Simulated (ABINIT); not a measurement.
# Beyond one shot: MgF2 (Sellaite), part 2 of 3

Wanted: G0W0 and self-consistent gaps of MgF2 (Sellaite), with the cost of the cycles.

ABINIT 10.8.3; PBE and many-body steps on it, plane waves. Known limits of the many-body steps: not at the basis limit; coarse k mesh.

So far. Step 5 (evGW0, cycle 1): Against G0W0 in ABINIT (4×4×4 mesh, 67 bands, screening to 106.1 eV, Godby-Needs plasmon pole), the gap moves by +0.658 eV. This first cycle still uses the starting levels; it takes the full correction, at all points of the mesh, and its linearised value is 11.273 eV. Step 6 (evGW0, cycle 2): Against the cycle before, the gap moves by −0.063 eV.

**7. evGW0, cycle 3**

Level of this step: evGW0 on PBE, plane waves, norm-conserving pseudopotentials (ABINIT).

File run.abi:

```
acell 3*1.0 Angstrom
rprim 
  4.625000000000 0.000000000000 0.000000000000
  0.000000000000 4.625000000000 0.000000000000
  0.000000000000 0.000000000000 3.052000000000
ntypat 2
znucl 12 9
natom 6
typat 1 1 2 2 2 2
xred 
  0.000000000000 0.000000000000 0.000000000000
  0.500000000000 0.500000000000 0.500000000000
  0.303000000000 0.303000000000 0.000000000000
  0.197000000000 0.803000000000 0.500000000000
  0.697000000000 0.697000000000 0.000000000000
  0.803000000000 0.197000000000 0.500000000000
pp_dirpath "pseudos"
pseudos "Mg.upf, F.upf"
ecut 38
ngkpt 4 4 4
nshiftk 1
shiftk 0 0 0
kptopt 1
chksymbreak 0
istwfk *1
occopt 1
irdwfk 1
optdriver 4
nband 67
gwcalctyp 10
ecutsigx 38
symsigma 1
nkptgw 18
kptgw 
  0.0000000000 0.0000000000 0.0000000000
  0.2500000000 0.0000000000 0.0000000000
  0.5000000000 0.0000000000 0.0000000000
  0.2500000000 0.2500000000 0.0000000000
  0.5000000000 0.2500000000 0.0000000000
  0.5000000000 0.5000000000 0.0000000000
  0.0000000000 0.0000000000 0.2500000000
  0.2500000000 0.0000000000 0.2500000000
  0.5000000000 0.0000000000 0.2500000000
  0.2500000000 0.2500000000 0.2500000000
  0.5000000000 0.2500000000 0.2500000000
  0.5000000000 0.5000000000 0.2500000000
  0.0000000000 0.0000000000 0.5000000000
  0.2500000000 0.0000000000 0.5000000000
  0.5000000000 0.0000000000 0.5000000000
  0.2500000000 0.2500000000 0.5000000000
  0.5000000000 0.2500000000 0.5000000000
  0.5000000000 0.5000000000 0.5000000000
bdgw 
  13 30
  13 30
  13 30
  13 30
  13 30
  13 30
  13 30
  13 30
  13 30
  13 30
  13 30
  13 30
  13 30
  13 30
  13 30
  13 30
  13 30
  13 30
ecuteps 3.9
irdscr 1
ppmodel 1
irdqps 1
indata_prefix "in"
outdata_prefix "out"
tmpdata_prefix "tmp"
```

The run is started by

```sh
> OMP_NUM_THREADS=1 mpirun -n 4 abinit run.abi > log
```

What it wrote:

```text
.Version 10.8.3 of ABINIT. v10.8.2 released Aug 2026.

 Symmetries : space group P4_2/m n m (#136); Bravais tP (primitive tetrag.)
[... echo of the input left out ...]
== DATASET  1 ==================================================================
-   mpi_nproc: 4, omp_nthreads: 1 (-1 if OMP is not activated)

--- !DatasetInfo
iteration_state: {dtset: 1, }
dimensions: {natom: 6, nkpt: 18, mband: 67, nsppol: 1, nspinor: 1, nspden: 1, mpw: 4960, }
cutoff_energies: {ecut:  38.0, pawecutdg:  -1.0, }
[...]
.  kptgw no:  3; Maximum DeltaE = (  -0.001   0.000) for band index: 17
[...]
.  kptgw no: 17; Maximum DeltaE = (  -0.000   0.000) for band index: 17
.  kptgw no: 18; Maximum DeltaE = (   0.001   0.000) for band index: 17

== END DATASET(S) ==============================================================
================================================================================

 -outvars: echo values of variables after computation  --------
           etotal      0.0000000000E+00
            nband          67
             nkpt          18
          spgroup         136
 [... the other variables as echoed above ...]

 Calculation completed.
```

Elapsed: 5.5 min, on 4 MPI ranks of AMD EPYC 9R45, shared host; peak memory 2.9 GiB.

Numbers from this step:

```
quasiparticle gap on the mesh                         : 11.86 eV
gap of the density functional on the mesh             : 7.152 eV
k of the valence top                                  : 0, 0, 0
k of the conduction bottom                            : 0, 0, 0
least direct quasiparticle gap on the computed points : 11.86 eV
```

Against the cycle before, the gap moves by −0.007 eV.

**8. Screening, 4×4×4 mesh, 67 bands, screening to 106.1 eV**

This step: RPA screening on PBE, plane waves, norm-conserving pseudopotentials.

File run.abi:

```
acell 3*1.0 Angstrom
rprim 
  4.625000000000 0.000000000000 0.000000000000
  0.000000000000 4.625000000000 0.000000000000
  0.000000000000 0.000000000000 3.052000000000
ntypat 2
znucl 12 9
natom 6
typat 1 1 2 2 2 2
xred 
  0.000000000000 0.000000000000 0.000000000000
  0.500000000000 0.500000000000 0.500000000000
  0.303000000000 0.303000000000 0.000000000000
  0.197000000000 0.803000000000 0.500000000000
  0.697000000000 0.697000000000 0.000000000000
  0.803000000000 0.197000000000 0.500000000000
pp_dirpath "pseudos"
pseudos "Mg.upf, F.upf"
ecut 38
ngkpt 4 4 4
nshiftk 1
shiftk 0 0 0
kptopt 1
chksymbreak 0
istwfk *1
occopt 1
irdwfk 1
optdriver 3
nband 67
ecuteps 3.9
inclvkb 2
awtr 1
symchi 1
gwcalctyp 10
mbpt_sciss 5.282 eV
nqptdm 1
qptdm 
  0 0 0
indata_prefix "in"
outdata_prefix "out"
tmpdata_prefix "tmp"
```

What it wrote:

```text
.Version 10.8.3 of ABINIT. v10.8.2 released Aug 2026.

 Symmetries : space group P4_2/m n m (#136); Bravais tP (primitive tetrag.)
[... echo of the input left out ...]
== DATASET  1 ==================================================================
-   mpi_nproc: 4, omp_nthreads: 1 (-1 if OMP is not activated)

--- !DatasetInfo
iteration_state: {dtset: 1, }
dimensions: {natom: 6, nkpt: 18, mband: 67, nsppol: 1, nspinor: 1, nspden: 1, mpw: 4960, }
cutoff_energies: {ecut:  38.0, pawecutdg:  -1.0, }
electrons: {nelect:   4.80000000E+01, charge:   0.00000000E+00, occopt:   1.00000000E+00, tsmear:   1.00000000E-02, }

 SCREENING: Calculation of the susceptibility and dielectric matrices

 Based on a program developped by R.W. Godby, V. Olevano, G. Onida, and L. Reining.
 Incorporated in ABINIT by V. Olevano, G.-M. Rignanese, and M. Torrent.
.Using double precision arithmetic ; gwpc =  8

[... cell and pseudopotentials left out ...]
--------------------------------------------------------------------------------

 ==== K-mesh for the wavefunctions ====
 Number of points in the irreducible wedge :    18
[... list of points left out ...]
 Together with 16 symmetry operations and time-reversal symmetry
 yields    64 points in the full Brillouin Zone.

 ==== Q-mesh for the screening function ====
 Number of points in the irreducible wedge :    18
[... list of points left out ...]
 Together with 16 symmetry operations and time-reversal symmetry
 yields    64 points in the full Brillouin Zone.

 setmesh: FFT mesh size selected  =    32x   32x   24
          total number of points  =        24576

 vcoul_init : cutoff-mode = AUXILIARY_FUNCTION
 q-points for optical limit:   1
     1)      0.000010    0.000020    0.000030

 Dielectric matrix will be calculated only for some
 selected q points provided by the user through the input variables
 nqptdm and qptdm

- screening: taking advantage of time-reversal symmetry
- Maximum band index for partially occupied states nbvw = 24
- Remaining bands to be divided among processors   nbcw = 43
- Number of bands treated by each node ~10

 rdqps: reading QP wavefunctions of the previous step
        looking for file in_QPS
 file not found, 1st iteration initialized with KS eigenelements

 screening : performing a first self-consistency
 update of the energies in W by a scissor operator
 applying a scissor operator of [eV] :   5.282

 Number of electrons calculated from density =   48.0000; Expected =   48.0000
 average of density, n =  0.108952
 r_s =    1.2988
 omega_plasma =   31.8401 [eV]

 calculating chi0 at frequencies [eV] :
  1    0.000000E+00    0.000000E+00
  2    0.000000E+00    3.184006E+01

--------------------------------------------------------------------------------
  q-point number  1        q = ( 0.000000, 0.000000, 0.000000) [r.l.u.]
--------------------------------------------------------------------------------
[... chi0 elements left out ...]
 For q-point:  0.000010 0.000020 0.000030
  dielectric constant =   1.7083
  dielectric constant without local fields =   1.7573

  Average fulfillment of the sum rule on Im[epsilon] for q-point    1 :     32.79  [%]
[... wings left out ...]
== END DATASET(S) ==============================================================
================================================================================

 -outvars: echo values of variables after computation  --------
           etotal      0.0000000000E+00
            nband          67
             nkpt          18
          spgroup         136
 [... the other variables as echoed above ...]

 Calculation completed.
```

It took 15 s on 4 MPI ranks; peak memory 1.4 GiB; 59 s of CPU time.

Numbers from this step:

```
ε∞ with local fields, on this mesh, along the program's q direction : 1.708
the same without local fields                                       : 1.757
plasma frequency                                                    : 31.84 eV
plane waves in the screening matrix                                 : 161
```

This screening uses the functional's bands under a rigid shift, the mean opening of the cycle before.

**9. Screening, 4×4×4 mesh, 67 bands, screening to 106.1 eV**

This step: RPA screening on PBE from quasiparticle energies, plane waves, norm-conserving pseudopotentials.

run.abi, as its differences from that of step 8:

```diff
@@ -33,7 +33,23 @@
 symchi 1
+irdqps 1
 gwcalctyp 10
-mbpt_sciss 5.282 eV
-nqptdm 1
+nqptdm 17
 qptdm 
-  0 0 0
+  0.2500000000 0.0000000000 0.0000000000
+  0.5000000000 0.0000000000 0.0000000000
+  0.2500000000 0.2500000000 0.0000000000
+  0.5000000000 0.2500000000 0.0000000000
+  0.5000000000 0.5000000000 0.0000000000
+  0.0000000000 0.0000000000 0.2500000000
+  0.2500000000 0.0000000000 0.2500000000
+  0.5000000000 0.0000000000 0.2500000000
+  0.2500000000 0.2500000000 0.2500000000
+  0.5000000000 0.2500000000 0.2500000000
+  0.5000000000 0.5000000000 0.2500000000
+  0.0000000000 0.0000000000 0.5000000000
+  0.2500000000 0.0000000000 0.5000000000
+  0.5000000000 0.0000000000 0.5000000000
+  0.2500000000 0.2500000000 0.5000000000
+  0.5000000000 0.2500000000 0.5000000000
+  0.5000000000 0.5000000000 0.5000000000
 indata_prefix "in"
```

File mrgscr.stdin:

```
2
merged
q0_SCR
out_SCR
1
```

The run is started by

```sh
> OMP_NUM_THREADS=1 mpirun -n 4 abinit run.abi > log; mrgscr < mrgscr.stdin
```

What it wrote:

```text
.Version 10.8.3 of ABINIT. v10.8.2 released Aug 2026.

 Symmetries : space group P4_2/m n m (#136); Bravais tP (primitive tetrag.)
[... echo of the input left out ...]
== DATASET  1 ==================================================================
-   mpi_nproc: 4, omp_nthreads: 1 (-1 if OMP is not activated)

--- !DatasetInfo
iteration_state: {dtset: 1, }
dimensions: {natom: 6, nkpt: 18, mband: 67, nsppol: 1, nspinor: 1, nspden: 1, mpw: 4960, }
cutoff_energies: {ecut:  38.0, pawecutdg:  -1.0, }
[...]
q-point number  1        q = ( 0.250000, 0.000000, 0.000000) [r.l.u.]
--------------------------------------------------------------------------------
[... chi0 elements left out ...]
  Average fulfillment of the sum rule on Im[epsilon] for q-point    2 :     45.19  [%]

--------------------------------------------------------------------------------
  q-point number  2        q = ( 0.500000, 0.000000, 0.000000) [r.l.u.]
--------------------------------------------------------------------------------
[... chi0 elements left out ...]
  Average fulfillment of the sum rule on Im[epsilon] for q-point    3 :     39.97  [%]

 [... 15 further q-points ...]
```

Run time: 2.5 min. Hardware: 4 MPI ranks; peak memory 1.4 GiB; 10 min of CPU time.

This step gave:

* plasma frequency: 31.84 eV
* plane waves in the screening matrix: 161

This screening reads the quasiparticle levels of the cycle before.

**10. evGW, cycle 1**

This step: evGW on PBE, plane waves, norm-conserving pseudopotentials.

run.abi, as its differences from that of step 9:

```diff
@@ -27,12 +27,10 @@
 irdwfk 1
-optdriver 3
+optdriver 4
 nband 67
-ecuteps 3.9
-inclvkb 2
-awtr 1
-symchi 1
-irdqps 1
 gwcalctyp 10
-nqptdm 17
-qptdm 
+ecutsigx 38
+symsigma 1
+nkptgw 18
+kptgw 
+  0.0000000000 0.0000000000 0.0000000000
   0.2500000000 0.0000000000 0.0000000000
@@ -54,2 +52,25 @@
   0.5000000000 0.5000000000 0.5000000000
+bdgw 
+  13 30
+  13 30
+  13 30
+  13 30
+  13 30
+  13 30
+  13 30
+  13 30
+  13 30
+  13 30
+  13 30
+  13 30
+  13 30
+  13 30
+  13 30
+  13 30
+  13 30
+  13 30
+ecuteps 3.9
+irdscr 1
+ppmodel 1
+irdqps 1
 indata_prefix "in"
```

The run is started by

```sh
> OMP_NUM_THREADS=1 mpirun -n 4 abinit run.abi > log
```

What it wrote:

```text
.Version 10.8.3 of ABINIT. v10.8.2 released Aug 2026.

 Symmetries : space group P4_2/m n m (#136); Bravais tP (primitive tetrag.)
[... echo of the input left out ...]
== DATASET  1 ==================================================================
-   mpi_nproc: 4, omp_nthreads: 1 (-1 if OMP is not activated)

--- !DatasetInfo
iteration_state: {dtset: 1, }
dimensions: {natom: 6, nkpt: 18, mband: 67, nsppol: 1, nspinor: 1, nspden: 1, mpw: 4960, }
cutoff_energies: {ecut:  38.0, pawecutdg:  -1.0, }
[...]
.  kptgw no:  3; Maximum DeltaE = (  -0.463  -0.000) for band index:  1
[...]
.  kptgw no: 17; Maximum DeltaE = (  -0.454  -0.000) for band index:  2
.  kptgw no: 18; Maximum DeltaE = (  -0.456  -0.000) for band index:  1

== END DATASET(S) ==============================================================
================================================================================

 -outvars: echo values of variables after computation  --------
           etotal      0.0000000000E+00
            nband          67
             nkpt          18
          spgroup         136
 [... the other variables as echoed above ...]

 Calculation completed.
```

Run time: 5.6 min. Hardware: 4 MPI ranks; peak memory 2.9 GiB; 22 min of CPU time.

This step gave:

| Item | Value |
| --- | --- |
| quasiparticle gap on the mesh | 12.67 eV |
| gap of the density functional on the mesh | 7.152 eV |
| k of the valence top | 0, 0, 0 |
| k of the conduction bottom | 0, 0, 0 |
| least direct quasiparticle gap on the computed points | 12.67 eV |

Against G0W0 in ABINIT (4×4×4 mesh, 67 bands, screening to 106.1 eV, Godby-Needs plasmon pole), the gap moves by +1.401 eV.

**11. Screening, 4×4×4 mesh, 67 bands, screening to 106.1 eV**

This step: RPA screening on PBE, plane waves, norm-conserving pseudopotentials.

File run.abi:

```
acell 3*1.0 Angstrom
rprim 
  4.625000000000 0.000000000000 0.000000000000
  0.000000000000 4.625000000000 0.000000000000
  0.000000000000 0.000000000000 3.052000000000
ntypat 2
znucl 12 9
natom 6
typat 1 1 2 2 2 2
xred 
  0.000000000000 0.000000000000 0.000000000000
  0.500000000000 0.500000000000 0.500000000000
  0.303000000000 0.303000000000 0.000000000000
  0.197000000000 0.803000000000 0.500000000000
  0.697000000000 0.697000000000 0.000000000000
  0.803000000000 0.197000000000 0.500000000000
pp_dirpath "pseudos"
pseudos "Mg.upf, F.upf"
ecut 38
ngkpt 4 4 4
nshiftk 1
shiftk 0 0 0
kptopt 1
chksymbreak 0
istwfk *1
occopt 1
irdwfk 1
optdriver 3
nband 67
ecuteps 3.9
inclvkb 2
awtr 1
symchi 1
gwcalctyp 10
mbpt_sciss 6.133 eV
nqptdm 1
qptdm 
  0 0 0
indata_prefix "in"
outdata_prefix "out"
tmpdata_prefix "tmp"
```

What it wrote:

```text
.Version 10.8.3 of ABINIT. v10.8.2 released Aug 2026.

 Symmetries : space group P4_2/m n m (#136); Bravais tP (primitive tetrag.)
[... echo of the input left out ...]
== DATASET  1 ==================================================================
-   mpi_nproc: 4, omp_nthreads: 1 (-1 if OMP is not activated)

--- !DatasetInfo
iteration_state: {dtset: 1, }
dimensions: {natom: 6, nkpt: 18, mband: 67, nsppol: 1, nspinor: 1, nspden: 1, mpw: 4960, }
cutoff_energies: {ecut:  38.0, pawecutdg:  -1.0, }
[...]
[... chi0 elements left out ...]
 For q-point:  0.000010 0.000020 0.000030
  dielectric constant =   1.6834
  dielectric constant without local fields =   1.7296

  Average fulfillment of the sum rule on Im[epsilon] for q-point    1 :     33.55  [%]
[... wings left out ...]
== END DATASET(S) ==============================================================
================================================================================

 -outvars: echo values of variables after computation  --------
           etotal      0.0000000000E+00
            nband          67
             nkpt          18
          spgroup         136
 [... the other variables as echoed above ...]

 Calculation completed.
```

Run time: 15 s. Hardware: 4 MPI ranks; peak memory 1.5 GiB.

Numbers from this step:

```
ε∞ with local fields, on this mesh, along the program's q direction : 1.683
the same without local fields                                       : 1.730
plasma frequency                                                    : 31.84 eV
plane waves in the screening matrix                                 : 161
```

This screening uses the functional's bands under a rigid shift, the mean opening of the cycle before.

**12. Screening, 4×4×4 mesh, 67 bands, screening to 106.1 eV**

This step: RPA screening on PBE from quasiparticle energies, plane waves, norm-conserving pseudopotentials.

run.abi, as its differences from that of step 11:

```diff
@@ -33,7 +33,23 @@
 symchi 1
+irdqps 1
 gwcalctyp 10
-mbpt_sciss 6.133 eV
-nqptdm 1
+nqptdm 17
 qptdm 
-  0 0 0
+  0.2500000000 0.0000000000 0.0000000000
+  0.5000000000 0.0000000000 0.0000000000
+  0.2500000000 0.2500000000 0.0000000000
+  0.5000000000 0.2500000000 0.0000000000
+  0.5000000000 0.5000000000 0.0000000000
+  0.0000000000 0.0000000000 0.2500000000
+  0.2500000000 0.0000000000 0.2500000000
+  0.5000000000 0.0000000000 0.2500000000
+  0.2500000000 0.2500000000 0.2500000000
+  0.5000000000 0.2500000000 0.2500000000
+  0.5000000000 0.5000000000 0.2500000000
+  0.0000000000 0.0000000000 0.5000000000
+  0.2500000000 0.0000000000 0.5000000000
+  0.5000000000 0.0000000000 0.5000000000
+  0.2500000000 0.2500000000 0.5000000000
+  0.5000000000 0.2500000000 0.5000000000
+  0.5000000000 0.5000000000 0.5000000000
 indata_prefix "in"
```

mrgscr.stdin is that of step 9.

The run is started by

```sh
> OMP_NUM_THREADS=1 mpirun -n 4 abinit run.abi > log; mrgscr < mrgscr.stdin
```

What it wrote:

```text
.Version 10.8.3 of ABINIT. v10.8.2 released Aug 2026.

 Symmetries : space group P4_2/m n m (#136); Bravais tP (primitive tetrag.)
[... echo of the input left out ...]
== DATASET  1 ==================================================================
-   mpi_nproc: 4, omp_nthreads: 1 (-1 if OMP is not activated)

--- !DatasetInfo
iteration_state: {dtset: 1, }
dimensions: {natom: 6, nkpt: 18, mband: 67, nsppol: 1, nspinor: 1, nspden: 1, mpw: 4960, }
cutoff_energies: {ecut:  38.0, pawecutdg:  -1.0, }
[...]
q-point number  1        q = ( 0.250000, 0.000000, 0.000000) [r.l.u.]
--------------------------------------------------------------------------------
[... chi0 elements left out ...]
  Average fulfillment of the sum rule on Im[epsilon] for q-point    2 :     46.07  [%]

--------------------------------------------------------------------------------
  q-point number  2        q = ( 0.500000, 0.000000, 0.000000) [r.l.u.]
--------------------------------------------------------------------------------
[... chi0 elements left out ...]
  Average fulfillment of the sum rule on Im[epsilon] for q-point    3 :     40.68  [%]

 [... 15 further q-points ...]
```

It took 2.5 min on 4 MPI ranks; peak memory 1.4 GiB; 10 min of CPU time.

This step gave:

```yaml
plasma_frequency: 31.84 eV
plane_waves_in_the_screening_matrix: 161
```

This screening reads the quasiparticle levels of the cycle before.

**13. evGW, cycle 2**

This step: evGW on PBE, plane waves, norm-conserving pseudopotentials.

run.abi, as its differences from that of step 12:

```diff
@@ -27,12 +27,10 @@
 irdwfk 1
-optdriver 3
+optdriver 4
 nband 67
-ecuteps 3.9
-inclvkb 2
-awtr 1
-symchi 1
-irdqps 1
 gwcalctyp 10
-nqptdm 17
-qptdm 
+ecutsigx 38
+symsigma 1
+nkptgw 18
+kptgw 
+  0.0000000000 0.0000000000 0.0000000000
   0.2500000000 0.0000000000 0.0000000000
@@ -54,2 +52,25 @@
   0.5000000000 0.5000000000 0.5000000000
+bdgw 
+  13 30
+  13 30
+  13 30
+  13 30
+  13 30
+  13 30
+  13 30
+  13 30
+  13 30
+  13 30
+  13 30
+  13 30
+  13 30
+  13 30
+  13 30
+  13 30
+  13 30
+  13 30
+ecuteps 3.9
+irdscr 1
+ppmodel 1
+irdqps 1
 indata_prefix "in"
```

The run is started by

```sh
> OMP_NUM_THREADS=1 mpirun -n 4 abinit run.abi > log
```

What it wrote:

```text
.Version 10.8.3 of ABINIT. v10.8.2 released Aug 2026.

 Symmetries : space group P4_2/m n m (#136); Bravais tP (primitive tetrag.)
[... echo of the input left out ...]
== DATASET  1 ==================================================================
-   mpi_nproc: 4, omp_nthreads: 1 (-1 if OMP is not activated)

--- !DatasetInfo
iteration_state: {dtset: 1, }
dimensions: {natom: 6, nkpt: 18, mband: 67, nsppol: 1, nspinor: 1, nspden: 1, mpw: 4960, }
cutoff_energies: {ecut:  38.0, pawecutdg:  -1.0, }
[...]
.  kptgw no:  3; Maximum DeltaE = (   0.025  -0.000) for band index: 12
[...]
.  kptgw no: 17; Maximum DeltaE = (   0.026  -0.000) for band index: 10
.  kptgw no: 18; Maximum DeltaE = (   0.026   0.000) for band index:  9

== END DATASET(S) ==============================================================
================================================================================

 -outvars: echo values of variables after computation  --------
           etotal      0.0000000000E+00
            nband          67
             nkpt          18
          spgroup         136
 [... the other variables as echoed above ...]

 Calculation completed.
```

The job ended after 5.4 min (4 MPI ranks; peak memory 2.9 GiB; 21 min of CPU time).

Numbers from this step:

```
quasiparticle gap on the mesh                         : 12.77 eV
gap of the density functional on the mesh             : 7.152 eV
k of the valence top                                  : 0, 0, 0
k of the conduction bottom                            : 0, 0, 0
least direct quasiparticle gap on the computed points : 12.77 eV
```

Against the cycle before, the gap moves by +0.093 eV.

[end of part 2 of 3]

[Paths, hosts, dates, memory and timing lines, banners, echoed tables and standing remarks are left out of the program output.]

[Logs are printed without paths, hosts, clocks, repeated set-up lines and the standing remarks that a program may print on its own settings, such as how far it seeks lower states.]

[Runs of the session that timed out or met a known fault of the program may be left out.]

[Hosts, paths, dates, database ids (printed as entryN), source tags and the programs' standing remarks are cut or masked in the printed files.]

[G0W0 gaps are taken among the corrected bands and points alone; a level outside them can change the order at an edge.]

[Where the unnamed code stands beside ABINIT at settings called matched, ABINIT's density can come from a denser mesh and the files from another edition; pairs whose starting gaps differed by over 0.03 eV were left out, so agreement reads better than it is.]
